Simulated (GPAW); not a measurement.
**CaMg2Bi2 (P-3m1): changed settings of a GW run in GPAW**

A base run on CaMg2Bi2 (P-3m1), then changed inputs.

Calculated with GPAW 26.7.0; LDA and many-body steps on it, plane waves.

Most raw output is cut from this account.

### 1. Starting point

Symmetry: P-3m1, No. 164, trigonal system. Conventional cell: a = 4.730 Å, b = 4.730 Å, c = 7.680 Å, α = 90.00°, β = 90.00°, γ = 120.00°. Nearest to Ca lie 6 Bi at 3.30 Å. Nearest to Mg lie 4 Bi at 2.90 to 2.98 Å. Nearest to Bi lie 4 Mg at 2.90 to 2.98 Å and 3 Ca at 3.30 Å. Farther neighbours are not listed.

Coordinates:

```cif
data_structure
_symmetry_space_group_name_H-M 'P-3m1'
_symmetry_Int_Tables_number 164
_cell_length_a 4.7300
_cell_length_b 4.7300
_cell_length_c 7.6800
_cell_angle_alpha 90.000
_cell_angle_beta 90.000
_cell_angle_gamma 120.000
_cell_volume 148.80
loop_
_atom_site_label
_atom_site_type_symbol
_atom_site_symmetry_multiplicity
_atom_site_Wyckoff_symbol
_atom_site_fract_x
_atom_site_fract_y
_atom_site_fract_z
_atom_site_occupancy
Ca1 Ca 1 a 0.00000 0.00000 0.00000 1
Mg1 Mg 2 d 0.33333 0.66667 0.62990 1
Bi1 Bi 2 d 0.33333 0.66667 0.24220 1
```

The cell and positions come from the Crystallography Open Database and are kept as given unless a step says otherwise. Spin-orbit coupling is left out unless a step names it.

### 2. Base

This step: GPAW 26.7.0; G0W0 on LDA, plane waves, PAW.

Now the one-shot GW correction: screening in the RPA, then the self-energy of the levels asked for.

Input file run.py:

```python
import json
import numpy as np
from gpaw.mpi import world
from gpaw.response.g0w0 import G0W0

gw = G0W0('full.gpw',
    filename='gw',
    kpts=[0],
    bands=(28, 32),
    ecut=24,
    nbands=39,
    integrate_gamma='WS',
    ppa=True)
gw.calculate()
res = {mode: {k: v for k, v in r.items() if k != 'sigma_eskwn'}
       for mode, r in gw.all_results.items()}

if world.rank == 0:
    with open('result.json', 'w') as f:
        json.dump(res, f, default=lambda x: x.tolist())
```

Started as:

```console
$ mpirun -n 4 gpaw python run.py
```

Elapsed: 7.3 s, on 4 MPI ranks of AMD EPYC 9R14 (Zen 4), shared host; peak memory 1.4 GiB; 28 s of CPU time.

This step gave:

| Quantity | Value |
| --- | --- |
| G0W0 gap on the points computed | 1.527 eV |
| least direct G0W0 gap on the computed points | 1.527 eV |
| Z at the valence top | 0.8236 |
| Z at the conduction bottom | 0.8286 |
| starting gap on the mesh | 0.5314 eV |
| k of the valence top | 0, 0, 0 |
| k of the conduction bottom | 0, 0, 0 |

The gap on the mesh goes from 0.53 eV to 1.53 eV, a correction of +1.00 eV.

### 3. Low response cutoff

run.py: that of step 2 with these lines changed.

```diff
@@ -9,4 +9,4 @@
     bands=(28, 32),
-    ecut=24,
-    nbands=39,
+    ecut=20,
+    nbands=61,
     integrate_gamma='WS',
```

Started as:

```console
$ mpirun -n 4 gpaw python run.py
```

Run time: 9.3 s. Hardware: 4 MPI ranks; peak memory 1.3 GiB; 36 s of CPU time.

Numbers from this step:

```
G0W0 gap on the points computed              : 0.9220 eV
least direct G0W0 gap on the computed points : 0.9220 eV
Z at the valence top                         : 0.8041
Z at the conduction bottom                   : 0.8021
starting gap on the mesh                     : 0.5314 eV
k of the valence top                         : 0, 0, 0
k of the conduction bottom                   : 0, 0, 0
```

### 4. More bands than the file holds

run.py: that of step 3 with these lines changed.

```diff
@@ -9,4 +9,4 @@
     bands=(28, 32),
-    ecut=20,
-    nbands=61,
+    ecut=32,
+    nbands=753,
     integrate_gamma='WS',
```

Started as:

```console
$ mpirun -n 4 gpaw python run.py
```

It took 14 s on 4 MPI ranks; peak memory 1.2 GiB.

The run stopped with an error after 14 s.

The program's words: AssertionError: Increase GS-nbands or decrease chi0-nbands!

The fault put into this input: more bands than the file holds.

### 5. Side by side

Times are wall times on 4 MPI ranks of AMD EPYC 9R14 (Zen 4), shared host, good to a factor of about two.

| run | mesh | bands | screening cutoff (eV) | DFT gap (eV) | gap on the mesh (eV) | direct (eV) | time |
| --- | --- | --- | --- | --- | --- | --- | --- |
| base | 3×3×2 | 39 | 24 | 0.531 | 1.527 | 1.527 | 7.3 s |
| low response cutoff | 3×3×2 | 61 | 20 | 0.531 | 0.922 | 0.922 | 9.3 s |

### 6. Results

```yaml
base: 1.527 eV
low_response_cutoff: 0.922 eV
known_limits: not at the basis limit; model gap, bands may invert with spin-orbit coupling; no spin-orbit coupling; coarse k mesh
```

What this shows: Low response cutoff: −0.605 eV against base (keys changed: ecut_chi and nbands; the shift is their joint effect). Bands and cutoff are finite, so the gap is not at the basis limit. The miss can reach some tenths of an eV and take either sign; the mesh is an error of its own. These stock PAW sets were not made for GW. In the G0W0 runs levels were corrected at 1 k point alone, so a gap called «on the mesh» is the least over those, and an edge elsewhere would be missed. The 3×3×2 mesh is coarse for this cell, which bears on the long-range parts of exchange and screening. Where an edge is built on 6p states of lead, bismuth or thallium, scalar-relativistic gaps usually stand too wide, by a few tenths to over one eV. With atoms this heavy and so narrow a gap, spin-orbit coupling can invert the bands. These scalar-relativistic gaps are then model values, not to be set against experiment, and a spin-orbit change taken from DFT can't simply be added.

[Paths, hosts, dates, memory and timing lines, banners, echoed tables and standing remarks are left out of the program output.]

[Logs are printed without paths, hosts, clocks, repeated set-up lines and the standing remarks that a program may print on its own settings, such as how far it seeks lower states.]

[Runs of the session that timed out or met a known fault of the program may be left out.]

[Hosts, paths, dates, database ids (printed as entryN), source tags and the programs' standing remarks are cut or masked in the printed files.]
